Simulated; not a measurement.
# Angle-resolved view of the (100) face of hcp Mg (8-atom slab), part 3 of 3

Wanted: the bands by layer, the work function or ionisation potential, and valence spectra of the (100) face of hcp Mg (8-atom slab).

DFT, PBE, plane-wave PAW, default files, scalar-relativistic.

So far, work function, upper face (eV): step 3 (relaxing the atoms) 3.56.

**4. Bands by layer (continued)**

Broadened DOS, unweighted empty DOS against E, zero at the Fermi level; read off at these points:

| E (eV) | broadened DOS, unweighted empty DOS (states/eV/cell) |
| --- | --- |
| -0.93 | 2.9e-5 |
| -0.82 | 2.2e-4 |
| -0.72 | 0.00133 |
| -0.62 | 0.00656 |
| -0.53 | 0.0265 |
| -0.33 | 0.241 |
| -0.23 | 0.549 |
| -0.12 | 1.05 |
| -0.03 | 1.70 |
| 0.07 | 2.38 |
| 0.17 | 2.95 |
| 0.28 | 3.34 |
| 0.38 | 3.61 |
| 0.47 | 3.83 |
| 0.57 | 4.07 |
| 0.78 | 4.47 |
| 0.88 | 4.52 |
| 0.97 | 4.46 |
| 1.07 | 4.32 |
| 1.18 | 4.14 |
| 1.27 | 3.99 |
| 1.38 | 3.92 |
| 1.48 | 3.98 |
| 1.57 | 4.21 |
| 1.68 | 4.55 |
| 1.88 | 5.11 |
| 1.98 | 5.18 |
| 2.08 | 5.11 |
| 2.17 | 4.98 |
| 2.27 | 4.85 |

The spectra weight each projected shell by its atomic cross section (Dirac–Hartree–Slater) and angular factor, for unpolarised light with the analyser at 60° from the beam. Broadening, on top of any smearing of the DOS itself: a Gaussian of 0.2 eV and a Lorentzian of 0.2 eV plus 0.05 times the binding energy (full widths), Fermi edge at 20 K. Each atom is damped by exp[−depth/(λ cos θ)], θ = 30° from the normal, λ from the universal curve. Curves are cut 10 eV under the photon energy, above any shell that the free atom's threshold puts out of reach, or at the lower edge of the window: 8.5 eV at 21.2 eV, 8.5 eV at 60 eV, 8.5 eV at 1486.7 eV, 8.5 eV at 5414.7 eV and 8.5 eV at 8047.8 eV. A star in tables and legends marks shells that hold the states left over by the projection (26.0 % of the filled ones), a stand-in for orbitals that the files don't project on. Dipole terms alone, which is rough above 3 keV; no background, satellites or final-state effects.

How the area divides among the shells (%):

| shell | 21.2 eV | 60 eV | 1486.7 eV | 5414.7 eV | 8047.8 eV |
| --- | --- | --- | --- | --- | --- |
| Mg 3s | 91.1 | 82.9 | 97.7 | 99.3 | 99.6 |
| Mg 3p* | 8.9 | 17.1 | 2.3 | 0.7 | 0.4 |

Cross sections used, in Mb an electron:

| shell | 21.2 eV | 60 eV | 1486.7 eV | 5414.7 eV | 8047.8 eV |
| --- | --- | --- | --- | --- | --- |
| Mg 3s | 0.12 | 0.058 | 1.8e-4 | 6.3e-6 | 2.0e-6 |
| Mg 3p* | 0.039 | 0.035 | 1.3e-5 | 1.3e-7 | 2.9e-8 |

Regions along c: top from 14.4 to 20.2 Å, middle from 9.9 to 13.4 Å.

States with weight above 0.08 nearest the zero at X of the zone, within the window kept, -6.6 to 2.9 eV (levels that the program groups as degenerate share a row):

| E (eV) | weight, total | weight, top | weight, middle |
| --- | --- | --- | --- |
| -2.40 | 1.00 | 0.32 | 0.11 |
| -2.31 | 1.00 | 0.30 | 0.13 |
| -1.35 | 1.00 | 0.32 | 0.33 |
| -1.17 | 1.00 | 0.33 | 0.32 |
| 0.14 | 1.00 | 0.25 | 0.31 |
| 0.31 | 1.00 | 0.26 | 0.32 |
| 1.89 | 1.00 | 0.15 | 0.45 |
| 1.90 | 1.00 | 0.09 | 0.62 |
| 1.94 | 1.00 | 0.28 | 0.21 |
| 2.04 | 1.00 | 0.32 | 0.18 |

States with weight above 0.08 nearest the zero at Γ of the zone, within the window kept, -6.6 to 2.9 eV (levels that the program groups as degenerate share a row):

| E (eV) | weight, total | weight, top | weight, middle |
| --- | --- | --- | --- |
| -1.45 | 1.00 | 0.30 | 0.18 |
| -1.45 | 1.00 | 0.12 | 0.54 |
| -1.00 | 1.00 | 0.11 | 0.55 |
| -0.79 | 1.00 | 0.32 | 0.12 |
| -0.22 | 1.00 | 0.30 | 0.12 |
| 0.24 | 1.00 | 0.33 | 0.31 |
| 0.34 | 1.00 | 0.35 | 0.24 |
| 0.95 | 1.00 | 0.33 | 0.30 |
| 1.72 | 1.00 | 0.24 | 0.33 |
| 1.84 | 1.00 | 0.35 | 0.14 |

States with weight above 0.08 nearest the zero at Y of the zone, within the window kept, -6.6 to 2.9 eV (levels that the program groups as degenerate share a row):

| E (eV) | weight, total | weight, top | weight, middle |
| --- | --- | --- | --- |
| -5.27 | 2.00 | 0.25 | 1.04 |
| -4.55 | 2.00 | 0.61 | 0.27 |
| -3.42 | 2.00 | 0.64 | 0.66 |
| -1.81 | 2.00 | 0.55 | 0.55 |
| -0.18 | 2.00 | 0.62 | 0.36 |
| 1.84 | 2.00 | 0.66 | 0.53 |

States with weight above 0.08 nearest the zero at S of the zone, within the window kept, -6.6 to 2.9 eV (levels that the program groups as degenerate share a row):

| E (eV) | weight, total | weight, top | weight, middle |
| --- | --- | --- | --- |
| -1.76 | 2.00 | 0.21 | 1.09 |
| -1.75 | 2.00 | 0.28 | 1.01 |
| -1.18 | 2.00 | 0.64 | 0.30 |
| -0.98 | 2.00 | 0.62 | 0.23 |
| 0.18 | 2.00 | 0.56 | 0.72 |
| 0.19 | 2.00 | 0.65 | 0.63 |
| 1.73 | 2.00 | 0.58 | 0.51 |
| 1.78 | 2.00 | 0.54 | 0.54 |

The largest force component on a free atom is 0.061 eV/Å, so the geometry isn't quite at rest for these settings. At the Fermi level the DOS is 3.56 states/eV a cell.

**5. Density and potential on the grid**

The density, the localisation function and the potential are written on the grid, to look at the bonding.

input.yaml reads:

```yaml
crystal:
  lattice:
    - [3.2093, 0.0, 0.0]
    - [0.0, 5.2103, 0.0]
    - [0.0, 0.0, 23.2644510946]
  atoms:
    - { symbol: Mg, position: [1.0, 0.25, 0.6948361385] }
    - { symbol: Mg, position: [0.5, 0.75, 0.6613315637] }
    - { symbol: Mg, position: [0.5, 0.25, 0.5777217213] }
    - { symbol: Mg, position: [0.0, 0.75, 0.53982235] }
    - { symbol: Mg, position: [0.0, 0.25, 0.46017765] }
    - { symbol: Mg, position: [0.5, 0.75, 0.4222782787] }
    - { symbol: Mg, position: [0.5, 0.25, 0.3386684363] }
    - { symbol: Mg, position: [1.0, 0.75, 0.3051638615] }
kpoints:
  mp_grid: { grid: [12, 8, 1] }
scf:
  occupations: { method: fermi_dirac, width: 0.05 }
  n_extra_bands: 8
hamiltonian:
  xc: pbe
  pseudopotentials: { kind: paw }
output:
  forces: true
  write_density: true
  write_potential: true
  elf: true
  volumetric_format: npy
```

Started as:

```bash
$ dft run input.yaml --threads 4 --pin off --max-ram 8192MiB --backend cpu --events-out ev --progress --plain --runs-dir out
```

Numbers of over 12 decimals in the logs are rounded to 6 here.

Log:

```text
[...]
Crystal: 8 atoms, lattice volume = 389.015 Å³
Basis set: ecut = 420 eV, 7639 PW (Γ), exchange–correlation on 48×72×320 points (8 copies of the dense FFT grid, shifted against one another)
Bands: 48, of which v1, the nominal top of the filled ones, is band 40 counted from 1 (39 counted from 0)
Symmetry: 8 space group operations
[...]
k-points: 35 of 96
[...]
SCF iter   1: F=—  HF=-15389.140732 eV  |F-HF|=—  |Δ(HF+E_count)|=         —  Δρ=7.17e-4  dr2=9.94e-3  ethr=1.77e-3  ⟨swp⟩=13.7  Hψ=8575  notcnv=0  defer=6
[...]
SCF iter   6: F=-15389.142733 eV  HF=-15389.142733 eV  |F-HF|=2.00e-9  |Δ(HF+E_count)|=   9.29e-9  Δρ=8.48e-7  dr2=3.25e-9  ethr=8.23e-11  ⟨swp⟩=14.2  Hψ=11095  notcnv=0
SCF 1 converged in 6 iterations: F = -15389.142733 eV  dr2 = 3.25e-9
[...]
SCF converged after 6 iterations
Free energy (F): -15389.142733 eV
[...]
Internal energy: -15389.115404 eV  (E = F + TS)
E sigma→0 (E₀):  -15389.129069 eV
Entropy (-TS):   -0.027329 eV (-3.416 meV/atom)
Fermi energy:    0.853710 eV
[...]
--- Forces (eV/Å), atoms counted from 1 ---
  atom   1  Mg     0.00000000     0.00000000    -0.02732400
  atom   2  Mg     0.00000000     0.00000000     0.00190014
  atom   3  Mg     0.00000000     0.00000000    -0.06059163
  atom   4  Mg     0.00000000     0.00000000     0.14195887
  atom   5  Mg     0.00000000     0.00000000    -0.14195887
  atom   6  Mg     0.00000000     0.00000000     0.06059163
  atom   7  Mg     0.00000000     0.00000000    -0.00190014
  atom   8  Mg     0.00000000     0.00000000     0.02732400
  max |Σ_I F_I| component: 0.00e0 eV/Å
--- Band table (eV; the first three rows and the last of 35) ---
  k-point 0: bands = [... 36 lower, -0.5997, -0.5935, -0.1464, 0.0639, 0.6349, 1.0945, 1.1934, 1.8057, ... 4 higher]
  k-point 1: bands = [... 36 lower, -1.6283, -0.9495, -0.4770, 0.1790, 1.0356, 1.2742, 1.6110, 1.8163, ... 4 higher]
  k-point 2: bands = [... 36 lower, -2.0290, -1.9941, -0.8467, -0.2567, 0.6657, 1.4003, 2.5326, 2.6808, ... 4 higher]
  k-point 34: bands = [... 36 lower, -0.3270, -0.3270, -0.1313, -0.1313, 1.0388, 1.0388, 1.0410, 1.0410, ... 4 higher]
```

The job ended after 7.5 s (4 threads of Intel Xeon at 2.60GHz (Ice Lake), shared host; peak memory 1 GiB).

Electrostatic potential energy in the ca plane at fractional y = 0.250, with atoms of Mg within 0.2 Å of it. With pseudopotentials it is smooth inside the atoms' cores, unlike the true potential.

Ten even steps from '0' (-72 eV) to '9' (5 eV), each cell a mean:
```
99999999999998511589999999998411689999999999
99999998889999866899998889999866899999999999
99999974368999999999985358999999999999999999
99999850037999999999861027999999999999999999
99999861148999999999872037999999999999999999
99999986678999888899987678999888899999999999
99999999999998644789999899998634789999999999
99999999999998400489999999998300589999999999
```
Columns run along c (16.0 Å, from fractional 0.22 to 0.91 of the cell; values clipped at the 3rd and 97th percentile), rows up along a (3.2 Å). Atoms in or near the plane, at fractional coordinates: Mg at (0.69, 0.00), Mg at (0.58, 0.50), Mg at (0.46, 0.00), Mg at (0.34, 0.50).

Valence density in the ca plane at fractional y = 0.250, with atoms of Mg within 0.2 Å of it. It is the smooth field of the valence electrons, not physical close to the nuclei.

Ten steps, logarithmic in the rise over the least value, from '0' (0 e/Å³) to '9' (22 e/Å³), each cell a mean:
```
00000000000001588410000000001588400000000000
00000001110000133100001110000133100000000000
00000026641000000000015641000000000000000000
00000049971000000000038972000000000000000000
00000038861000000000037961000000000000000000
00000013320000011000012420000111000000000000
00000000000000366200000000001365200000000000
00000000000001699510000000001699500000000000
```
Columns run along c (16.0 Å, from fractional 0.22 to 0.91 of the cell), rows up along a (3.2 Å). Atoms in or near the plane, at fractional coordinates: Mg at (0.69, 0.00), Mg at (0.58, 0.50), Mg at (0.46, 0.00), Mg at (0.34, 0.50).

ELF in the ca plane at fractional y = 0.250, with atoms of Mg within 0.2 Å of it. It is the smooth field of the valence electrons, not physical close to the nuclei.

Values, 5 rows by 16 columns, each cell a mean:
```
0.12 0.47 0.44 0.36 0.34 0.28 0.22 0.54 0.34 0.42 0.20 0.29 0.28 0.22 0.02 0.00
0.11 0.32 0.20 0.20 0.49 0.27 0.34 0.28 0.27 0.27 0.40 0.31 0.54 0.21 0.02 0.00
0.10 0.25 0.27 0.26 0.50 0.58 0.51 0.24 0.35 0.26 0.62 0.71 0.63 0.21 0.02 0.00
0.11 0.38 0.18 0.17 0.46 0.18 0.26 0.34 0.19 0.30 0.28 0.19 0.46 0.22 0.02 0.00
0.13 0.49 0.59 0.47 0.31 0.31 0.24 0.59 0.49 0.45 0.22 0.32 0.24 0.22 0.03 0.00
```
Columns run along c (16.0 Å, from fractional 0.22 to 0.91 of the cell), rows up along a (3.2 Å). Atoms in or near the plane, at fractional coordinates: Mg at (0.69, 0.00), Mg at (0.58, 0.50), Mg at (0.46, 0.00), Mg at (0.34, 0.50).

**6. What came out**

| Property | Result |
| --- | --- |
| work function | 3.55 eV |

In words: The Fermi level of the (100) face of hcp Mg (8-atom slab) lies 3.55 eV below the vacuum. No level with weight over 0.3 between −3.0 and 2.9 eV at the labelled points has over 36 % of its weight in the top region and under 6 % in the middle, the test used here for a surface state; levels near these limits can still be surface states of a thicker slab. Small or evenly spaced maxima in the DOS and spectra can be ripples of the k-mesh or the slab's few quantum-well levels. The slab's own atoms span 9.1 Å, so bulk bands appear as a few quantum-well levels, and states of the two faces can mix.

[Logs are printed without paths, hosts, clocks, repeated set-up lines and the standing remarks that a program may print on its own settings, such as how far it seeks lower states.]

[Hosts, paths, dates, database ids (printed as entryN), source tags and the programs' standing remarks are cut or masked in the printed files.]

[Maps of the electrostatic potential energy from the program leave out the sawtooth potential of an applied field or a dipole correction, so their vacuum need not be flat; work functions include it.]
